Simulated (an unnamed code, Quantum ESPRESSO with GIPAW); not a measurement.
# KNbF6: NMR parameters from first principles

Wanted: NMR shieldings and quadrupolar couplings for each site of KNbF6.

Calculated with Quantum ESPRESSO with GIPAW 8.0dev (patched build); DFT, PBEsol, plane-wave PAW (pslibrary 1.0.0 recipes), scalar-relativistic, GIPAW; a patched development version of the program.

Most raw output is cut from this account.

**1. The starting structure**

It takes space group P4_2/mcm (No. 132, tetragonal). The conventional cell has a = 5.265 Å, b = 5.265 Å, c = 9.620 Å, α = 90.00°, β = 90.00°, γ = 90.00°. Nb has 6 F at 1.90 to 1.91 Å nearest. Nearest to K lie 8 F at 2.60 to 3.01 Å. Nearest to F lie 1 Nb at 1.90 Å and 1 K at 2.60 Å. F has 1 Nb at 1.91 Å and 2 K at 3.01 Å nearest. Farther neighbours and most contacts between anions are not listed.

The cell is a computed entry of the Materials Project; it need not be the form that is stable at ambient conditions.

This structure had its atoms relaxed beforehand (DFT, PBEsol, plane-wave PAW (pslibrary 1.0.0 recipes), Quantum ESPRESSO with GIPAW), starting from the database entry, since shieldings follow bond lengths closely.

**2. Self-consistent run**

GIPAW is a response on top of the ground state, so the wavefunctions come first. Their errors pass straight into the induced current, hence the tight threshold. No empty states are asked for: the response is solved without them. The mesh has a spacing of 0.40 Å⁻¹ at most. The PAW files were made with ld1.x from the pslibrary 1.0.0 recipes, with GIPAW reconstruction switched on (the recipe of F slightly mended, as the packaged one fails to give a sound file).

The input, scf.in:

```
&control
  calculation = 'scf'
  prefix = 'x'
  outdir = './tmp/'
  pseudo_dir = './'
/
&system
  ibrav = 0
  nat = 16
  ntyp = 3
  ecutwfc = 55
  ecutrho = 330
  nbnd = 64
/
&electrons
  conv_thr = 1.0d-10
  mixing_beta = 0.7
  electron_maxstep = 100
/
ATOMIC_SPECIES
  Nb 92.906 Nb.pbesol-spn-kjpaw_psl.1.0.0-gipaw.UPF
  K 39.098 K.pbesol-spn-kjpaw_psl.1.0.0-gipaw.UPF
  F 18.998 F.pbesol-n-kjpaw_psl.1.0.0-gipaw.UPF
CELL_PARAMETERS angstrom
  5.26510201 0.00000000 0.00000000
  0.00000000 5.26510201 0.00000000
  0.00000000 0.00000000 9.62034936
ATOMIC_POSITIONS crystal
  Nb 0.00000000 0.00000000 0.00000000
  Nb 0.00000000 0.00000000 0.50000000
  K 0.50000000 0.50000000 0.75000000
  K 0.50000000 0.50000000 0.25000000
  F 0.81759390 0.81759390 0.86133127
  F 0.81759390 0.18240610 0.63866873
  F 0.18240610 0.81759390 0.63866873
  F 0.18240610 0.18240610 0.86133127
  F 0.74306622 0.25693378 -0.00000000
  F 0.25693378 0.25693378 0.50000000
  F 0.74306622 0.74306622 0.50000000
  F 0.25693378 0.74306622 -0.00000000
  F 0.18240610 0.18240610 0.13866873
  F 0.81759390 0.81759390 0.13866873
  F 0.81759390 0.18240610 0.36133127
  F 0.18240610 0.81759390 0.36133127
K_POINTS automatic
  3 3 2 1 1 1
```

Run with:

```bash
$ mpirun -np 4 pw.x -nk 4 -in scf.in > scf.out
```

It converged in 15 cycles to an estimated accuracy of 7e-12 Ry, on 3 irreducible k-points.

**3. GIPAW: job nmr**

A uniform field breaks periodicity, so gipaw.x applies it as a wave of small q and takes the limit. It solves for the first-order states, builds the induced current and gets the field at each nucleus by Biot–Savart; the PAW spheres add what the smooth waves miss near the nuclei. pawproj makes the reconstruction use the PAW data sets' own projectors.

The input, nmr.in:

```
&inputgipaw
  job = 'nmr'
  prefix = 'x'
  tmp_dir = './tmp/'
  restart_mode = 'from_scratch'
  verbosity = 'low'
  q_gipaw = 0.01
  spline_ps = .true.
  conv_threshold = 1.0d-11
  use_nmr_macroscopic_shape = .false.
  pawproj(1) = .true.
  pawproj(2) = .true.
  pawproj(3) = .true.
/
```

Run with:

```bash
$ mpirun -np 4 gipaw.x -in nmr.in > nmr.out
```

The f-sum rule is met to 0.031 of 121.0 (0.03 %). Converged shieldings require that this miss be small, but a small miss does not prove them. This build smooths some augmentation functions of the files as it reads them, which, it says, moves results; by how much was not measured here.

From the symmetric part of each tensor, with principal values σ11 ≤ σ22 ≤ σ33: σ_iso is their mean, the span is σ33 − σ11 and the skew 3(σ_iso − σ22)/span. (gipaw.x prints an anisotropy in another convention.)

```
site  atom no.  atoms in cell  σ_iso (ppm)  span (ppm)   skew
  Nb         1              2          729          36  -0.99
   K         3              2       1238.5        12.5  -1.00
F(1)         5              8          0.0       402.9   0.98
F(2)         9              4         13.3       381.5   0.95
```

The macroscopic shape term is switched off. For a spherical sample the valence susceptibility of this run would add about 4 ppm to every site, a rough estimate, since the susceptibility converges slowly and lacks part of the PAW terms. Differences within the crystal don't depend on it, but shieldings of different compounds can't be compared to better than a few ppm without it.

An axis of order three or more runs through K, so two principal values coincide and the skew is ±1. In this run the largest span is that of F(1) (site symmetry m), with principal values -135.5, -131.9 and 267.3 ppm. On F(1) the most shielded direction lies along its short bond to Nb: a field along the bond can't mix the bonding orbital with those across it, so the paramagnetic term is smallest there. On F(2) the most shielded direction lies along its short bond to Nb: a field along the bond can't mix the bonding orbital with those across it, so the paramagnetic term is smallest there.

**4. Field gradients**

93Nb and 39K have a quadrupole moment, which couples to the field gradient and broadens the lines. The gradient is a property of the ground-state density and needs no response; it is taken from a second code that counts the whole PAW charge. C_Q = eQV_zz/h, with Q = -0.32 barn for 93Nb, 0.0603 barn for 39K.

This step: DFT, PBEsol, plane-wave PAW, default files (PAW set soft_2), scalar-relativistic, field gradients (unnamed code), on the same atoms.

The input, input.yaml:

```yaml
crystal:
  lattice:
    - [5.26510201, 0.0, 0.0]
    - [0.0, 5.26510201, 0.0]
    - [0.0, 0.0, 9.62034936]
  atoms:
    - { symbol: Nb, position: [0.0, 0.0, 0.0] }
    - { symbol: Nb, position: [0.0, 0.0, 0.5] }
    - { symbol: K, position: [0.5, 0.5, 0.75] }
    - { symbol: K, position: [0.5, 0.5, 0.25] }
    - { symbol: F, position: [0.8175938989, 0.8175938989, 0.8613312661] }
    - { symbol: F, position: [0.8175938989, 0.1824061011, 0.6386687339] }
    - { symbol: F, position: [0.1824061011, 0.8175938989, 0.6386687339] }
    - { symbol: F, position: [0.1824061011, 0.1824061011, 0.8613312661] }
    - { symbol: F, position: [0.7430662177, 0.2569337823, 0.0] }
    - { symbol: F, position: [0.2569337823, 0.2569337823, 0.5] }
    - { symbol: F, position: [0.7430662177, 0.7430662177, 0.5] }
    - { symbol: F, position: [0.2569337823, 0.7430662177, 0.0] }
    - { symbol: F, position: [0.1824061011, 0.1824061011, 0.1386687339] }
    - { symbol: F, position: [0.8175938989, 0.8175938989, 0.1386687339] }
    - { symbol: F, position: [0.8175938989, 0.1824061011, 0.3613312661] }
    - { symbol: F, position: [0.1824061011, 0.8175938989, 0.3613312661] }
kpoints:
  mp_grid: { grid: [3, 3, 2] }
scf:
  occupations: { method: fixed }
hamiltonian:
  xc: pbesol
  pseudopotentials: { kind: paw, frozen_core: stored }
output:
  forces: false
  stress: false
  efg: { quadrupole_moments_barn: { Nb: -0.32, K: 0.0603 } }
```

Run with:

```bash
$ dft run input.yaml --threads 4 --pin off --max-ram 16384MiB --backend cpu --events-out ev --progress --plain --runs-dir out
```

Wall time 4 s (4 threads); peak memory 0.79 GiB; 6.2 s of CPU time.

Among nuclei of half-integer spin the second-order effect is largest for 39K on K (spin 3/2, C_Q 0.91 MHz): at 9.4 T it moves the centre of gravity of the MAS line by -59 ppm from δ_iso, and by a quarter of that at twice the field, by δ_Q = −(3/40)(C_Q/ν0)²(1 + η²/3)[I(I+1) − 3/4]/[I²(2I−1)²] × 10⁶ ppm with ν0 = 18.7 MHz.

**5. From shieldings to shifts**

Covalently bonded atoms count as neighbours within 1.18 times the sum of their radii. Otherwise a cation's neighbours lie within 1.2 times its shortest bond (1.3 for large cations, each anion's radius taken off where they differ), and an anion's are the cations that count it.

```
site  atom no.  atoms in cell   surroundings     bonds (Å)  σ_iso (ppm)  C_Q (MHz)   η_Q
  Nb         1              2           NbF6  1.90 to 1.91          729      13.17  0.13
   K         3              2            KF8  2.60 to 3.01       1238.5       0.91  0.00
F(1)         5              8   bound to NbK  1.90 to 2.60          0.0          -     -
F(2)         9              4  bound to NbK2  1.91 to 3.01         13.3          -     -
```

By surroundings the F shieldings are 2-coordinate: 0.0; 3-coordinate: 13.3 ppm.

Simulated spectrum: 19F MAS at 62.5 kHz, 23.5 T (941.8 MHz), lines broadened by 2 ppm; the axis counts ppm from the isotropic position of F(2), as −Δσ; rigid lattice, with dipolar and J couplings left out. Lines over 1.5 % of the strongest (ppm: area): 212.4: 0.07, 199.1: 0.03, 146.0: 0.46, 132.7: 0.20, 79.7: 1.00, 66.4: 0.52, 13.3: 0.47, 0.0: 0.26, -53.0: 0.18, -66.4: 0.11, -119.4: 0.47, -132.7: 0.23, -185.8: 0.19, -199.1: 0.09, -252.1: 0.09, -265.4: 0.03, -318.5: 0.02. Spinning sidebands lie 66.4 ppm apart.

At this broadening the 2 isotropic lines are resolved; in a real sample the residual dipolar coupling among these abundant spins may hide that.

Simulated spectrum: 93Nb fast MAS, 9.4 T (98.2 MHz), central transition to second order, lines broadened by 3 ppm; the axis counts ppm from the isotropic position of Nb, as −Δσ; rigid lattice, with dipolar and J couplings and satellite transitions left out.

offset (ppm), intensity and a bar:
```
      7.5       0.00 
      4.8       0.00 
      2.2       0.01 
     -0.4       0.01 
     -2.8       0.02 #
     -5.4       0.13 ####
     -8.0       0.63 ###################
    -10.4       0.96 #############################
    -11.2       1.00 ##############################
    -13.0       0.86 ##########################
    -15.7       0.65 ####################
    -18.1       0.57 #################
    -20.7       0.53 ################
    -23.3       0.50 ###############
    -25.9       0.50 ###############
    -28.3       0.50 ###############
    -30.9       0.53 ################
    -33.5       0.60 ##################
    -35.9       0.78 #######################
    -37.2       0.84 #########################
    -38.6       0.74 ######################
    -41.2       0.36 ###########
    -43.6       0.12 ####
    -46.2       0.09 ###
    -48.8       0.08 ###
    -51.4       0.08 ##
    -53.8       0.07 ##
    -56.4       0.07 ##
    -59.1       0.07 ##
    -61.5       0.05 ##
    -64.1       0.01 
    -66.7       0.00 
    -69.1       0.00 
    -71.7       0.00 
    -74.3       0.00 
    -76.7       0.00
```

Most prominent maxima (ppm: height): -11.2: 1.00, -37.2: 0.84.

Simulated spectrum: 39K fast MAS, 14.1 T (28.0 MHz), central transition to second order, lines broadened by 3 ppm; the axis counts ppm from the isotropic position of K, as −Δσ; rigid lattice, with dipolar and J couplings and satellite transitions left out.

offset (ppm), intensity and a bar:
```
      4.9       0.00 
      2.3       0.00 
     -0.4       0.01 
     -3.0       0.01 
     -5.4       0.03 #
     -8.1       0.36 ###########
    -10.3       1.00 ##############################
    -10.7       0.99 ##############################
    -13.1       0.66 ####################
    -15.7       0.51 ###############
    -18.4       0.45 ##############
    -20.8       0.42 #############
    -23.4       0.40 ############
    -26.1       0.39 ############
    -28.7       0.39 ############
    -31.1       0.40 ############
    -33.7       0.43 #############
    -36.4       0.50 ###############
    -38.8       0.69 #####################
    -40.0       0.78 #######################
    -41.4       0.57 #################
    -44.0       0.11 ###
    -46.5       0.08 ##
    -49.1       0.07 ##
    -51.7       0.06 ##
    -54.4       0.06 ##
    -56.8       0.06 ##
    -59.4       0.05 ##
    -62.0       0.05 ##
    -64.5       0.04 #
    -67.1       0.01 
    -69.7       0.00 
    -72.1       0.00 
    -74.8       0.00 
    -77.4       0.00 
    -79.8       0.00
```

Most prominent maxima (ppm: height): -10.3: 1.00, -40.0: 0.78.

**6. What came out**

```json
{
  "19F shielding without shape term": "0.0, 13.3 ppm",
  "93Nb shielding without shape term": "729 ppm",
  "93Nb size of C_Q": "13.17 MHz",
  "39K shielding without shape term": "1238.5 ppm",
  "39K size of C_Q": "0.91 MHz"
}
```

**Reading.** 19F has 2 sites, in the ratio 2:1: F(1) (bound to NbK) at a shielding of 0.0 and F(2) (bound to NbK2) at a shielding of 13.3 ppm, shape term left out. A shift needs a reference, δ = σ_ref − σ, fixed on measured compounds; these shieldings lie outside the range that the measured compounds cover, so none is given. No sound run at another cutoff or mesh is at hand, so convergence rests on the f-sum rule and on experience with these files. The scalar-relativistic files are used with non-relativistic response operators, which weighs most on the heavy atoms' own shieldings. This build of gipaw.x prints that it is not audited and that its numbers are no references by themselves. It also reports spline_ps as false although the input sets it; why was not traced. The field gradients use PAW files made for PBE. Without spin-orbit coupling, gradients at and beside the heavy atoms are unsure.

[Logs are printed without paths, hosts, clocks, repeated set-up lines and the standing remarks that a program may print on its own settings, such as how far it seeks lower states.]

[Hosts, paths, dates, database ids (printed as entryN), source tags and the programs' standing remarks are cut or masked in the printed files.]

[Where no reference line passes its bar on scatter, no shift is given, so a measured shift of this compound may stand uncompared.]
